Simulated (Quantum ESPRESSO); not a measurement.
# Angle-resolved view of the (100) face of bcc Be (8-atom slab), part 2 of 8

Aim: the bands that angle-resolved photoemission would see on the (100) face of bcc Be (8-atom slab), and the vacuum level.

Quantum ESPRESSO 7.5; DFT, PBEsol, plane waves, ultrasoft GBRV pseudopotentials, scalar-relativistic.

So far. Step 2 (The crystal that the slab is cut from): The run ends at a pressure of -1.94 GPa.

This is not the structure that Be takes at ambient pressure and room temperature (hexagonal, No. 194); it is a model or a phase of other conditions.

### 3. Relaxation

System of this step: Be. The cell holds 8 atoms: 8 Be. Its edges and angles: a = 2.506 Å, b = 2.506 Å, c = 21.772 Å, α = 90.0°, β = 90.0°, γ = 90.0°. It derives from Be. How the cell was made: stoichiometric; both faces alike. Regions: L1, 1 atom (1 Be); L2, 1 atom (1 Be); L3, 1 atom (1 Be); mid, 2 atoms (2 Be); rest, 3 atoms (3 Be). Vacuum lies along c.

The cut or typed positions aren't at rest, and spectra shift with geometry, so the relaxation comes first. 2 atoms are held to stand for the bulk.

Input file relax.in:

```
&control
  calculation = 'relax'
  prefix = 'pes'
  outdir = './tmp'
  pseudo_dir = './pp'
  tprnfor = .true.
  nstep = 45
  forc_conv_thr = 0.00117
/
&system
  ibrav = 0
  nat = 8
  ntyp = 1
  ecutwfc = 40.0
  ecutrho = 200.0
  occupations = 'smearing'
  nbnd = 24
  smearing = 'fd'
  degauss = 0.00367
/
&electrons
  conv_thr = 4.8e-08
  mixing_beta = 0.3
  electron_maxstep = 120
  mixing_mode = 'local-TF'
/
&ions
/
ATOMIC_SPECIES
Be 9.0122 be_pbesol_v1.4.uspp.F.UPF
CELL_PARAMETERS angstrom
 2.506241903 0.000000000 0.000000000
 0.000000000 2.506241903 0.000000000
 0.000000000 0.000000000 21.771846659
ATOMIC_POSITIONS crystal
Be 1.000000000 1.000000000 0.701449303
Be 0.500000000 0.500000000 0.643892359
Be 1.000000000 1.000000000 0.586335415
Be 0.500000000 0.500000000 0.528778472 0 0 0
Be 1.000000000 1.000000000 0.471221528 0 0 0
Be 0.500000000 0.500000000 0.413664585
Be 1.000000000 1.000000000 0.356107641
Be 0.500000000 0.500000000 0.298550697
K_POINTS automatic
12 12 1 0 0 0
```

Command:

```
$ OMP_NUM_THREADS=1 mpirun -n 4 pw.x -nk 4 -in relax.in > relax.out
```

The program printed:

```text
[banner, memory and clock lines left out]
Program PWSCF v.7.5 starts

          URL

     Message from routine setup:
     using ibrav=0 with symmetry is DISCOURAGED, use correct ibrav instead

     G-vector sticks info

     bravais-lattice index     =            0
     lattice parameter (alat)  =       4.7361  a.u.
     unit-cell volume          =     922.8643 (a.u.)^3
     number of atoms/cell      =            8
     number of atomic types    =            1
     number of electrons       =        32.00
     number of Kohn-Sham states=           24
     kinetic-energy cutoff     =      40.0000  Ry
     charge density cutoff     =     200.0000  Ry
     scf convergence threshold =      4.8E-08
     mixing beta               =       0.3000
     number of iterations used =            8  local-TF  mixing
     energy convergence thresh.=      1.0E-04
     force convergence thresh. =      1.2E-03
     Exchange-correlation= SLA  PW   PSX  PSC
                           (   1   4  10   8   0   0   0)
     nstep                     =           45

     celldm(1)=   4.736111  celldm(2)=   0.000000  celldm(3)=   0.000000
     celldm(4)=   0.000000  celldm(5)=   0.000000  celldm(6)=   0.000000

     crystal axes: (cart. coord. in units of alat)
               a(1) = (   1.000000   0.000000   0.000000 )
               a(2) = (   0.000000   1.000000   0.000000 )
               a(3) = (   0.000000   0.000000   8.687049 )

     reciprocal axes: (cart. coord. in units 2 pi/alat)
               b(1) = (  1.000000  0.000000  0.000000 )
               b(2) = (  0.000000  1.000000  0.000000 )
               b(3) = (  0.000000  0.000000  0.115114 )

     PseudoPot. # 1 for Be read from file:
     ./pp/be_pbesol_v1.4.uspp.F.UPF
     Pseudo is Ultrasoft, Zval =  4.0
     Generated by new atomic code, or converted to UPF format
     Using radial grid of  769 points,  6 beta functions with:
                l(1) =   0
                l(2) =   0
                l(3) =   0
                l(4) =   1
                l(5) =   1
                l(6) =   2
     Q(r) pseudized with 10 coefficients,  rinner =    1.000   1.000   1.000
                                                       1.000   1.000

     atomic species   valence    mass     pseudopotential
     Be                4.00     9.01220     Be( 1.00)

     16 Sym. Ops., with inversion, found ( 8 have fractional translation)

   Cartesian axes

     site n.     atom                  positions (alat units)
         1        Be     tau(   1) = (   1.0000000   1.0000000   6.0935246  )
         2        Be     tau(   2) = (   0.5000000   0.5000000   5.5935246  )
         3        Be     tau(   3) = (   1.0000000   1.0000000   5.0935246  )
         4        Be     tau(   4) = (   0.5000000   0.5000000   4.5935246  )
         5        Be     tau(   5) = (   1.0000000   1.0000000   4.0935246  )
         6        Be     tau(   6) = (   0.5000000   0.5000000   3.5935246  )
         7        Be     tau(   7) = (   1.0000000   1.0000000   3.0935246  )
         8        Be     tau(   8) = (   0.5000000   0.5000000   2.5935246  )

     number of k points=    28  Fermi-Dirac smearing, width (Ry)=  0.0037
                       cart. coord. in units 2pi/alat
        k(    1) = (   0.0000000   0.0000000   0.0000000), wk =   0.0138889
        k(    2) = (   0.0000000   0.0833333   0.0000000), wk =   0.0555556
        k(    3) = (   0.0000000   0.1666667   0.0000000), wk =   0.0555556
        k(    4) = (   0.0000000   0.2500000   0.0000000), wk =   0.0555556
        k(    5) = (   0.0000000   0.3333333   0.0000000), wk =   0.0555556
        k(    6) = (   0.0000000   0.4166667   0.0000000), wk =   0.0555556
        k(    7) = (   0.0000000  -0.5000000   0.0000000), wk =   0.0277778
        k(    8) = (   0.0833333   0.0833333   0.0000000), wk =   0.0555556
        k(    9) = (   0.0833333   0.1666667   0.0000000), wk =   0.1111111
        k(   10) = (   0.0833333   0.2500000   0.0000000), wk =   0.1111111
        k(   11) = (   0.0833333   0.3333333   0.0000000), wk =   0.1111111
        k(   12) = (   0.0833333   0.4166667   0.0000000), wk =   0.1111111
        k(   13) = (   0.0833333  -0.5000000   0.0000000), wk =   0.0555556
        k(   14) = (   0.1666667   0.1666667   0.0000000), wk =   0.0555556
        k(   15) = (   0.1666667   0.2500000   0.0000000), wk =   0.1111111
        k(   16) = (   0.1666667   0.3333333   0.0000000), wk =   0.1111111
[...]
k(   21) = (   0.2500000   0.4166667   0.0000000), wk =   0.1111111
        k(   22) = (   0.2500000  -0.5000000   0.0000000), wk =   0.0555556
        k(   23) = (   0.3333333   0.3333333   0.0000000), wk =   0.0555556
        k(   24) = (   0.3333333   0.4166667   0.0000000), wk =   0.1111111
        k(   25) = (   0.3333333  -0.5000000   0.0000000), wk =   0.0555556
        k(   26) = (   0.4166667   0.4166667   0.0000000), wk =   0.0555556
        k(   27) = (   0.4166667  -0.5000000   0.0000000), wk =   0.0555556
        k(   28) = (  -0.5000000  -0.5000000   0.0000000), wk =   0.0138889

     Dense  grid:    44109 G-vectors     FFT dimensions: (  24,  24, 192)

     Smooth grid:    31713 G-vectors     FFT dimensions: (  20,  20, 180)

     Initial potential from superposition of free atoms

     starting charge      31.9987, renormalised to      32.0000

     negative rho (up, down):  6.279E-05 0.000E+00
     Starting wfcs are   40 randomized atomic wfcs

     per-process dynamical memory:    48.1 Mb

     Self-consistent Calculation

     iteration #  1     ecut=    40.00 Ry     beta= 0.30
     Davidson diagonalization with overlap
     ethr =  1.00E-02,  avg # of iterations =  2.0

     negative rho (up, down):  8.064E-08 0.000E+00

     total energy              =    -224.71968420 Ry
     estimated scf accuracy    <       1.02845252 Ry

     iteration #  2     ecut=    40.00 Ry     beta= 0.30
     Davidson diagonalization with overlap
     ethr =  3.21E-03,  avg # of iterations =  1.0

     total energy              =    -224.55927203 Ry
     estimated scf accuracy    <       0.74671150 Ry

     iteration #  3     ecut=    40.00 Ry     beta= 0.30
     Davidson diagonalization with overlap
     ethr =  2.33E-03,  avg # of iterations =  2.2

     total energy              =    -224.63121672 Ry
     estimated scf accuracy    <       0.03725424 Ry

     iteration #  4     ecut=    40.00 Ry     beta= 0.30
     Davidson diagonalization with overlap
     ethr =  1.16E-04,  avg # of iterations =  4.0

     total energy              =    -224.63092723 Ry
     estimated scf accuracy    <       0.06736846 Ry

[...]
the Fermi energy is     2.6644 ev

!    total energy              =    -224.62829114 Ry
[...]
smearing contrib. (-TS)   =      -0.00085611 Ry
     internal energy E=F+TS    =    -224.62743503 Ry

     The total energy is F=E-TS. E is the sum of the following terms:
     one-electron contribution =   -1272.72273374 Ry
     hartree contribution      =     603.18267635 Ry
     xc contribution           =     -39.50292412 Ry
     ewald contribution        =     484.41554648 Ry

     convergence has been achieved in   8 iterations

     Forces acting on atoms (cartesian axes, Ry/au):

[...]
Total force =     0.002848     Total SCF correction =     0.000012
     Energy error            =      1.1E-05 Ry
     Gradient error          =      1.7E-03 Ry/Bohr

     number of scf cycles    =   7
     number of bfgs steps    =   6

     energy             old  =    -224.6282800863 Ry
     energy             new  =    -224.6282911424 Ry

     CASE: energy            _new < energy            _old

     new trust radius        =       0.0041578185 bohr
     new conv_thr            =       0.0000000005 Ry

ATOMIC_POSITIONS (crystal)
Be               1.0000000000        1.0000000000        0.6998406113
Be               0.5000000000        0.5000000000        0.6448768191
Be               1.0000000000        1.0000000000        0.5866202072
Be               0.5000000000        0.5000000000        0.5287784720    0   0   0
Be               1.0000000000        1.0000000000        0.4712215280    0   0   0
Be               0.5000000000        0.5000000000        0.4133797928
Be               1.0000000000        1.0000000000        0.3551231809
Be               0.5000000000        0.5000000000        0.3001593887

     XML data file
     NEW-OLD atomic charge density approx. for the potential

[...]
per-process dynamical memory:    78.6 Mb

     Self-consistent Calculation

[...]
Threshold (ethr) on eigenvalues was too large:
     Diagonalizing with lowered threshold

[...]
total energy              =    -224.62830786 Ry
[...]
iteration #  2     ecut=    40.00 Ry     beta= 0.30
     Davidson diagonalization with overlap
     ethr =  3.39E-08,  avg # of iterations =  1.0

     negative rho (up, down):  3.484E-05 0.000E+00

     total energy              =    -224.62830524 Ry
     estimated scf accuracy    <       0.00000675 Ry

     iteration #  3     ecut=    40.00 Ry     beta= 0.30
     Davidson diagonalization with overlap
     ethr =  2.11E-08,  avg # of iterations =  2.0

     negative rho (up, down):  3.542E-05 0.000E+00

     total energy              =    -224.62830651 Ry
     estimated scf accuracy    <       0.00000017 Ry

     iteration #  4     ecut=    40.00 Ry     beta= 0.30
     Davidson diagonalization with overlap
     ethr =  5.18E-10,  avg # of iterations =  2.0

     negative rho (up, down):  3.408E-05 0.000E+00

     total energy              =    -224.62830654 Ry
     estimated scf accuracy    <       0.00000005 Ry

     iteration #  5     ecut=    40.00 Ry     beta= 0.30
     Davidson diagonalization with overlap
     ethr =  1.60E-10,  avg # of iterations =  1.9

     negative rho (up, down):  3.438E-05 0.000E+00

     total energy              =    -224.62830655 Ry
     estimated scf accuracy    <       0.00000001 Ry

     iteration #  6     ecut=    40.00 Ry     beta= 0.30
     Davidson diagonalization with overlap
     ethr =  4.22E-11,  avg # of iterations =  1.1

     negative rho (up, down):  3.864E-05 0.000E+00

     total energy              =    -224.62830653 Ry
     estimated scf accuracy    <       0.00000001 Ry

     iteration #  7     ecut=    40.00 Ry     beta= 0.30
     Davidson diagonalization with overlap
     ethr =  3.81E-11,  avg # of iterations =  2.3

     negative rho (up, down):  4.031E-05 0.000E+00

     total energy              =    -224.62830652 Ry
     estimated scf accuracy    <          1.2E-09 Ry

     iteration #  8     ecut=    40.00 Ry     beta= 0.30
     Davidson diagonalization with overlap
     ethr =  3.69E-12,  avg # of iterations =  1.9

     negative rho (up, down):  4.185E-05 0.000E+00

     total energy              =    -224.62830652 Ry
     estimated scf accuracy    <          1.0E-09 Ry

     iteration #  9     ecut=    40.00 Ry     beta= 0.30
     Davidson diagonalization with overlap
     ethr =  3.18E-12,  avg # of iterations =  2.1

     negative rho (up, down):  4.363E-05 0.000E+00

     End of self-consistent calculation

[...]
k = 0.0000-0.5000 0.0000 (  3986 PWs)   bands (ev):

[...]
k = 0.0833-0.5000 0.0000 (  3956 PWs)   bands (ev):

[...]
k = 0.1667 0.3333 0.0000 (  3927 PWs)   bands (ev):

[...]
k = 0.1667 0.4167 0.0000 (  3935 PWs)   bands (ev):

[...]
k = 0.1667-0.5000 0.0000 (  3952 PWs)   bands (ev):

[...]
k = 0.2500 0.2500 0.0000 (  3925 PWs)   bands (ev):

[...]
k = 0.2500 0.3333 0.0000 (  3940 PWs)   bands (ev):

[...]
k = 0.2500 0.4167 0.0000 (  3952 PWs)   bands (ev):

[...]
k = 0.2500-0.5000 0.0000 (  3938 PWs)   bands (ev):

[...]
k = 0.3333 0.3333 0.0000 (  3965 PWs)   bands (ev):

[...]
k = 0.3333 0.4167 0.0000 (  3948 PWs)   bands (ev):

[...]
k = 0.3333-0.5000 0.0000 (  3956 PWs)   bands (ev):

[...]
k = 0.4167 0.4167 0.0000 (  3948 PWs)   bands (ev):

[...]
-3.4026  -2.5656  -1.8396  -1.2976  -0.9042   0.3784   0.5554   2.0807
     2.6252   3.0348   3.4795   3.4982   5.0260   5.2428   5.3835   5.9678

          k = 0.4167-0.5000 0.0000 (  3944 PWs)   bands (ev):

   -97.7568 -97.7568 -97.2029 -97.2029 -97.1195 -97.1195 -96.8091 -96.8091
    -2.4645  -2.4645  -1.5741  -1.5741  -0.2213  -0.2213   1.5500   1.5500
     3.6956   3.6956   3.7026   3.7026   3.7937   3.7937   5.0181   5.0181

          k =-0.5000-0.5000 0.0000 (  3932 PWs)   bands (ev):

   -97.7566 -97.7566 -97.2027 -97.2027 -97.1193 -97.1193 -96.8089 -96.8089
    -2.1587  -2.1587  -1.2227  -1.2227   0.2381   0.2381   2.3098   2.3098
     3.1473   3.1473   3.2397   3.2397   3.3153   3.3153   4.9300   4.9300

     the Fermi energy is     2.6694 ev

!    total energy              =    -224.62830652 Ry
     estimated scf accuracy    <          8.7E-11 Ry
     smearing contrib. (-TS)   =      -0.00086315 Ry
     internal energy E=F+TS    =    -224.62744337 Ry

     The total energy is F=E-TS. E is the sum of the following terms:
     one-electron contribution =   -1273.36865838 Ry
     hartree contribution      =     603.50755631 Ry
     xc contribution           =     -39.50443075 Ry
     ewald contribution        =     484.73808946 Ry

     convergence has been achieved in   9 iterations

     Forces acting on atoms (cartesian axes, Ry/au):

     atom    1 type  1   force =     0.00000000    0.00000000   -0.00044475
     atom    2 type  1   force =     0.00000000    0.00000000   -0.00146555
     atom    3 type  1   force =     0.00000000    0.00000000    0.00014272
     atom    4 type  1   force =     0.00000000    0.00000000    0.00195713
     atom    5 type  1   force =     0.00000000    0.00000000   -0.00195713
     atom    6 type  1   force =     0.00000000    0.00000000   -0.00014272
     atom    7 type  1   force =     0.00000000    0.00000000    0.00146555
     atom    8 type  1   force =     0.00000000    0.00000000    0.00044475

     Total force =     0.002175     Total SCF correction =     0.000021
     Energy error            =      1.5E-05 Ry
     Gradient error          =      1.5E-03 Ry/Bohr

     number of scf cycles    =   8
     number of bfgs steps    =   7

     energy             old  =    -224.6282911424 Ry
```

Elapsed: 54 s, on 4 MPI ranks of Intel Xeon 6975P-C (Granite Rapids), shared host; 3.6 min of CPU time.

Relaxation path:

```
step  energy less that of the first step (eV)  largest force (eV/Å)
   1                                   0.0000                0.1927
   2                                  -0.0028                0.1680
   3                                  -0.0052                0.1473
   4                                  -0.0078                0.1119
   5                                  -0.0099                0.0562
   6                                  -0.0104                0.0430
   7                                  -0.0105                0.0461
   8                                  -0.0107                0.0503
   9                                  -0.0110                0.0546
```

The atoms that moved most (Å):

```
atom     dx     dy      dz  length
 Be1  0.000  0.000  -0.038   0.038
 Be8  0.000  0.000   0.038   0.038
 Be2  0.000  0.000   0.018   0.018
 Be7  0.000  0.000  -0.018   0.018
 Be3  0.000  0.000   0.008   0.008
 Be6  0.000  0.000  -0.008   0.008
```

Numbers from this step:

- free energy: -3056.2240 eV
- Fermi energy: 2.675 eV

The relaxation ends 1.4 meV an atom lower, with a reported largest force of 0.055 eV/Å.

[end of part 2 of 8]

[Logs are printed without paths, hosts, clocks, repeated set-up lines and the standing remarks that a program may print on its own settings, such as how far it seeks lower states.]

[Hosts, paths, dates, database ids (printed as entryN), source tags and the programs' standing remarks are cut or masked in the printed files.]

[Maps of the electrostatic potential energy from the unnamed code leave out the sawtooth potential of an applied field or a dipole correction, so their vacuum need not be flat; work functions include it.]
